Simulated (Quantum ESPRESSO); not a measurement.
## Collinear magnetic orders of NaFeO2 with Quantum ESPRESSO

A self-consistent run ends on one state, which hangs on the start. Several orders of NaFeO2 are started in Quantum ESPRESSO and their energies compared.

Program: Quantum ESPRESSO 7.5. Level of theory: PBEsol with U = 4.5 eV on Fe d (ortho-atomic projectors); plane waves with GBRV 1.5 PBEsol potentials, no spin-orbit coupling. Results are calculated unless marked as measured.

**1. The starting structure**

Symmetry: R-3m, No. 166, trigonal system. The conventional cell has a = 3.018 Å, b = 3.018 Å, c = 16.011 Å, α = 90.00°, β = 90.00°, γ = 120.00°. Nearest to Na lie 6 O at 2.35 Å. Nearest to Fe lie 6 O at 2.06 Å. O has 3 Fe at 2.06 Å and 3 Na at 2.35 Å nearest. Farther neighbours and most contacts between anions are not listed.

The cell comes from Materials Project 2023-11-01, a database of computed structures, and need not be the stable phase.

**2. Start 1: ferro +**

The signs are those of the starting moments on the seeded atoms, the atoms that are given a moment.

pw.in reads:

```
&CONTROL
  calculation = 'scf'
  prefix = 'pwscf'
  outdir = './tmp'
  pseudo_dir = './pseudo'
  disk_io = 'nowf'
/
&SYSTEM
  ibrav = 0
  nat = 4
  ntyp = 3
  ecutwfc = 40
  ecutrho = 280
  nbnd = 29
  occupations = 'smearing'
  smearing = 'fd'
  degauss = 0.00367493
  nspin = 2
  starting_magnetization(1) = 0
  starting_magnetization(2) = 0.25
  starting_magnetization(3) = 0
/
&ELECTRONS
  conv_thr = 8d-09
  electron_maxstep = 150
  mixing_beta = 0.3
/
ATOMIC_SPECIES
Na     22.9898 na_pbesol_v1.5.uspp.F.UPF
Fe     55.8450 fe_pbesol_v1.5.uspp.F.UPF
O      15.9990 o_pbesol_v1.2.uspp.F.UPF
CELL_PARAMETERS angstrom
   1.5090029946    0.8712232851    5.3370547170
  -1.5090029946    0.8712232851    5.3370547170
   0.0000000000   -1.7424465702    5.3370547170
ATOMIC_POSITIONS crystal
Na      0.0000000000    0.0000000000    0.0000000000
Fe      0.5000000000    0.5000000000    0.5000000000
O       0.7651388400    0.7651388400    0.7651388400
O       0.2348611600    0.2348611600    0.2348611600
K_POINTS automatic
8 8 8 0 0 0
HUBBARD {ortho-atomic}
U Fe-3d 4.5000
```

Run with:

```
$ OMP_NUM_THREADS=1 mpirun -n 4 pw.x -nk 4 -in pw.in > pw.out
```

Output:

```text
Program PWSCF v.7.5 starts

     Message from routine setup:
     using ibrav=0 with symmetry is DISCOURAGED, use correct ibrav instead

     K-points division:     npool     =       4
     Subspace diagonalization in iterative solution of the eigenvalue problem:

     G-vector sticks info
     --------------------
     sticks:   dense  smooth     PW     G-vecs:    dense   smooth      PW
     Sum        1305     747    255                22505     9743    1991

     Using Slab Decomposition

     bravais-lattice index     =            0
     lattice parameter (alat)  =      10.6095  a.u.
     unit-cell volume          =     284.0986 (a.u.)^3
     number of atoms/cell      =            4
     number of atomic types    =            3
     number of electrons       =        37.00
     number of Kohn-Sham states=           29
     kinetic-energy cutoff     =      40.0000  Ry
     charge density cutoff     =     280.0000  Ry
     scf convergence threshold =      8.0E-09
     mixing beta               =       0.3000
     number of iterations used =            8  plain     mixing
     Exchange-correlation= SLA  PW   PSX  PSC
                           (   1   4  10   8   0   0   0)
     Hubbard projectors: ortho-atomic
     Hubbard parameters of DFT+U (Dudarev formulation) in eV:
     U(Fe-3d) =  4.5000

     Internal variables: lda_plus_u =T, lda_plus_u_kind = 0

     Internal variables: orbital_resolved =F, hub_pot_fix =F, apply_U = F

     celldm(1)=  10.609474  celldm(2)=   0.000000  celldm(3)=   0.000000
     celldm(4)=   0.000000  celldm(5)=   0.000000  celldm(6)=   0.000000

     crystal axes: (cart. coord. in units of alat)
               a(1) = (   0.268779   0.155180   0.950619 )
               a(2) = (  -0.268779   0.155180   0.950619 )
               a(3) = (   0.000000  -0.310359   0.950619 )

     reciprocal axes: (cart. coord. in units 2 pi/alat)
               b(1) = (  1.860265  1.074025  0.350649 )
               b(2) = ( -1.860265  1.074025  0.350649 )
               b(3) = (  0.000000 -2.148049  0.350649 )

     PseudoPot. # 1 for Na read from file:
     na_pbesol_v1.5.uspp.F.UPF
     Pseudo is Ultrasoft, Zval =  9.0
     Generated by new atomic code, or converted to UPF format
     Using radial grid of  819 points,  5 beta functions with:
                l(1) =   0
                l(2) =   0
                l(3) =   1
                l(4) =   1
                l(5) =   2
     Q(r) pseudized with  8 coefficients,  rinner =    1.250   1.250   1.250
                                                       1.250   1.250

     PseudoPot. # 2 for Fe read from file:
     fe_pbesol_v1.5.uspp.F.UPF
     Pseudo is Ultrasoft + core correction, Zval = 16.0
     Generated by new atomic code, or converted to UPF format
     Using radial grid of  861 points,  6 beta functions with:
                l(1) =   0
                l(2) =   0
                l(3) =   1
                l(4) =   1
                l(5) =   2
                l(6) =   2
     Q(r) pseudized with  8 coefficients,  rinner =    1.000   1.000   1.000
                                                       1.000   1.000

     PseudoPot. # 3 for O  read from file:
     o_pbesol_v1.2.uspp.F.UPF
     Pseudo is Ultrasoft + core correction, Zval =  6.0
     Generated by new atomic code, or converted to UPF format
     Using radial grid of  737 points,  5 beta functions with:
                l(1) =   0
                l(2) =   0
                l(3) =   1
                l(4) =   1
                l(5) =   2
     Q(r) pseudized with  8 coefficients,  rinner =    0.900   0.900   0.900
                                                       0.900   0.900

     atomic species   valence    mass     pseudopotential
     Na                9.00    22.98980     Na( 1.00)
     Fe               16.00    55.84500     Fe( 1.00)
     O                 6.00    15.99900     O ( 1.00)

     Starting magnetic structure
     atomic species   magnetization
     Na              0.000
     Fe              0.250
     O               0.000

     12 Sym. Ops., with inversion, found

   Cartesian axes

     site n.     atom                  positions (alat units)
         1        Na     tau(   1) = (   0.0000000   0.0000000   0.0000000  )
         2        Fe     tau(   2) = (   0.0000000   0.0000000   1.4259291  )
         3        O      tau(   3) = (   0.0000000   0.0000000   2.1820675  )
         4        O      tau(   4) = (   0.0000000   0.0000000   0.6697907  )

     number of k points=    65  Fermi-Dirac smearing, width (Ry)=  0.0037
                       cart. coord. in units 2pi/alat
        k(    1) = (   0.0000000   0.0000000   0.0000000), wk =   0.0019531
        k(    2) = (   0.0000000  -0.2685062   0.0438311), wk =   0.0117188
        k(    3) = (   0.0000000  -0.5370123   0.0876621), wk =   0.0117188
        k(    4) = (   0.0000000  -0.8055185   0.1314932), wk =   0.0117188
        k(    5) = (   0.0000000   1.0740247  -0.1753243), wk =   0.0058594
        [... 60 further k-points ...]

     Dense  grid:    22505 G-vectors     FFT dimensions: (  60,  60,  60)

     Smooth grid:     9743 G-vectors     FFT dimensions: (  45,  45,  45)

     Check: negative core charge=   -0.000029
     Generating pointlists ...
     new r_m :   0.1727 (alat units)  1.8318 (a.u.) for type    1
     new r_m :   0.1511 (alat units)  1.6029 (a.u.) for type    2
     new r_m :   0.1511 (alat units)  1.6029 (a.u.) for type    3

     Initial potential from superposition of free atoms

     starting charge      35.9936, renormalised to      37.0000

     STARTING HUBBARD OCCUPATIONS:

     =================== HUBBARD OCCUPATIONS ===================
     ------------------------ ATOM    2 ------------------------
     Tr[ns(  2)] (up, down, total) =   5.00000  0.00000  5.00000
     Atomic magnetic moment for atom   2 =   5.00000
     [... lines left out ...]
     Number of occupied Hubbard levels =    5.0000

     Atomic wfc used for Hubbard projectors are orthogonalized

     Starting wfcs are   26 randomized atomic wfcs +    3 random wfcs

     Self-consistent Calculation

     iteration #  1     ecut=    40.00 Ry     beta= 0.30
     Davidson diagonalization with overlap
     ethr =  1.00E-02,  avg # of iterations =  5.0

     =================== HUBBARD OCCUPATIONS ===================
     ------------------------ ATOM    2 ------------------------
     Tr[ns(  2)] (up, down, total) =   4.96370  0.33723  5.30093
     Atomic magnetic moment for atom   2 =   4.62647
     [... lines left out ...]
     Number of occupied Hubbard levels =    5.3009

     total energy              =    -409.66832734 Ry
     estimated scf accuracy    <       0.91823764 Ry

     total magnetization       =     5.00 Bohr mag/cell
     absolute magnetization    =     5.00 Bohr mag/cell

     iteration #  2     ecut=    40.00 Ry     beta= 0.30
     Davidson diagonalization with overlap
     ethr =  2.48E-03,  avg # of iterations =  1.6

     total energy              =    -409.80223539 Ry
     estimated scf accuracy    <       0.16642057 Ry

     total magnetization       =     5.00 Bohr mag/cell
     absolute magnetization    =     5.00 Bohr mag/cell

     iteration #  3     ecut=    40.00 Ry     beta= 0.30
     Davidson diagonalization with overlap
     ethr =  4.50E-04,  avg # of iterations =  1.9

     total energy              =    -409.81715759 Ry
     estimated scf accuracy    <       0.04028165 Ry

     total magnetization       =     5.00 Bohr mag/cell
     absolute magnetization    =     5.00 Bohr mag/cell

     [... further iterations left out ...]

     iteration #  9     ecut=    40.00 Ry     beta= 0.30
     Davidson diagonalization with overlap
     ethr =  3.68E-08,  avg # of iterations =  2.0

     total energy              =    -409.82491908 Ry
     estimated scf accuracy    <       0.00000162 Ry

     total magnetization       =     5.00 Bohr mag/cell
     absolute magnetization    =     5.00 Bohr mag/cell

     iteration # 10     ecut=    40.00 Ry     beta= 0.30
     Davidson diagonalization with overlap
     ethr =  4.39E-09,  avg # of iterations =  1.9

     total energy              =    -409.82491948 Ry
     estimated scf accuracy    <       0.00000035 Ry

     total magnetization       =     5.00 Bohr mag/cell
     absolute magnetization    =     5.00 Bohr mag/cell

     iteration # 11     ecut=    40.00 Ry     beta= 0.30
     Davidson diagonalization with overlap
     ethr =  9.55E-10,  avg # of iterations =  2.0

     total energy              =    -409.82491960 Ry
     estimated scf accuracy    <       0.00000008 Ry

     total magnetization       =     5.00 Bohr mag/cell
     absolute magnetization    =     5.00 Bohr mag/cell

     iteration # 12     ecut=    40.00 Ry     beta= 0.30
     Davidson diagonalization with overlap
     ethr =  2.25E-10,  avg # of iterations =  2.0

     Magnetic moment per site  (integrated on atomic sphere of radius R)
     atom   1 (R=0.173)  charge=  8.0035  magn=  0.0075
     atom   2 (R=0.151)  charge= 13.1141  magn=  4.0053
     atom   3 (R=0.151)  charge=  5.6155  magn=  0.3074
     atom   4 (R=0.151)  charge=  5.6155  magn=  0.3074

     End of self-consistent calculation

     =================== HUBBARD OCCUPATIONS ===================
     ------------------------ ATOM    2 ------------------------
     Tr[ns(  2)] (up, down, total) =   4.98499  0.71996  5.70495
     Atomic magnetic moment for atom   2 =   4.26503
     [... lines left out ...]
     Number of occupied Hubbard levels =    5.7049

     Number of k-points >= 100: set verbosity='high' to print the bands.

     the Fermi energy is     9.4962 ev

!    total energy              =    -409.82491966 Ry
     estimated scf accuracy    <          2.5E-09 Ry
     smearing contrib. (-TS)   =      -0.00000000 Ry
     internal energy E=F+TS    =    -409.82491966 Ry

     The total energy is F=E-TS. E is the sum of the following terms:
     one-electron contribution =    -242.02831988 Ry
     hartree contribution      =     137.29646930 Ry
     xc contribution           =     -57.60985508 Ry
     ewald contribution        =    -247.58007130 Ry
     Hubbard energy            =       0.09685730 Ry

     total magnetization       =     5.00 Bohr mag/cell
     absolute magnetization    =     5.00 Bohr mag/cell

     convergence has been achieved in  12 iterations

=------------------------------------------------------------------------------=
   JOB DONE.
=------------------------------------------------------------------------------=
```

Elapsed: 60 s, on 4 MPI ranks of Arm Neoverse V2, shared host; peak memory 0.49 GiB; 4 min of CPU time.

Spin moment in the atom's sphere by atom:

```
atom  spin moment in the atom's sphere (μB)
 Na1                                   0.01
 Fe2                                   4.01
  O3                                   0.31
  O4                                   0.31
```

Numbers from this step:

| Quantity | Value |
| --- | --- |
| smearing term TS | 4.51e-9 eV |
| magnetization | 5 μB |
| absolute magnetization | 5.003 μB |
| final state | ferromagnetic |

Spin density in the ac plane of the conventional cell at fractional y = 0.000, with atoms of Na and Fe and O within 0.2 Å of it.

Ten even steps from '0' (0.00 × 1e0 e/Å³) to '9' (6.54 × 1e0 e/Å³), each cell a mean:
```
00000000000000
00000000000000
00000000000000
00000000000000
00000000000000
00000000000000
00000000000000
00000000000000
00000000000000
00000000000000
00000000000000
97300000000138
64200000000025
00000000000000
00000000000000
00000000000000
00000000000000
00000000000000
00000000000000
00000000000000
00000000000000
00000000000000
00000000000000
00000000000000
```
Columns run along a (3.0 Å), rows up along c (16.0 Å), edges of the conventional cell, whose origin can differ from the input's. Atoms in or near the plane, at fractional coordinates: Na at (0.00, 0.00), Fe at (0.00, 0.50), O at (0.00, 0.77), O at (0.00, 0.23).

Valence density in the ac plane of the conventional cell at fractional y = 0.000, with atoms of Na and Fe and O within 0.2 Å of it. It is the smooth field of the valence electrons, not physical close to the nuclei.

Ten steps, logarithmic in the rise over the least value, from '0' (0 e/Å³) to '9' (19 e/Å³), each cell a mean:
```
87520000001358
00001111111000
00011222221100
11111222221111
54322112112334
77642110113467
54321000001234
00000001000000
00000001000000
00001111111000
32211222221123
99742111113589
98642111112478
11111222221111
00000111110000
00000011100000
11100000000011
65431100012356
77642111113467
33221222222223
00011222221100
00011222221000
21100111110011
98631000001479
```
Columns run along a (3.0 Å), rows up along c (16.0 Å), edges of the conventional cell, whose origin can differ from the input's. Atoms in or near the plane, at fractional coordinates: Na at (0.00, 0.00), Fe at (0.00, 0.50), O at (0.00, 0.77), O at (0.00, 0.23).

(Continued in part 2 of 3.)

[Logs and program files are shortened in this print: banners, set-up blocks, solver, clock and traceback lines can be left out without a mark of their own.]

[Logs are printed without paths, hosts, clocks, repeated set-up lines and the standing remarks that a program may print on its own settings, such as how far it seeks lower states.]

[Hosts, paths, dates, database ids (printed as entryN), source tags and the programs' standing remarks are cut or masked in the printed files.]

[Where a cell is said to come from a database of computed structures, the database is the Materials Project.]
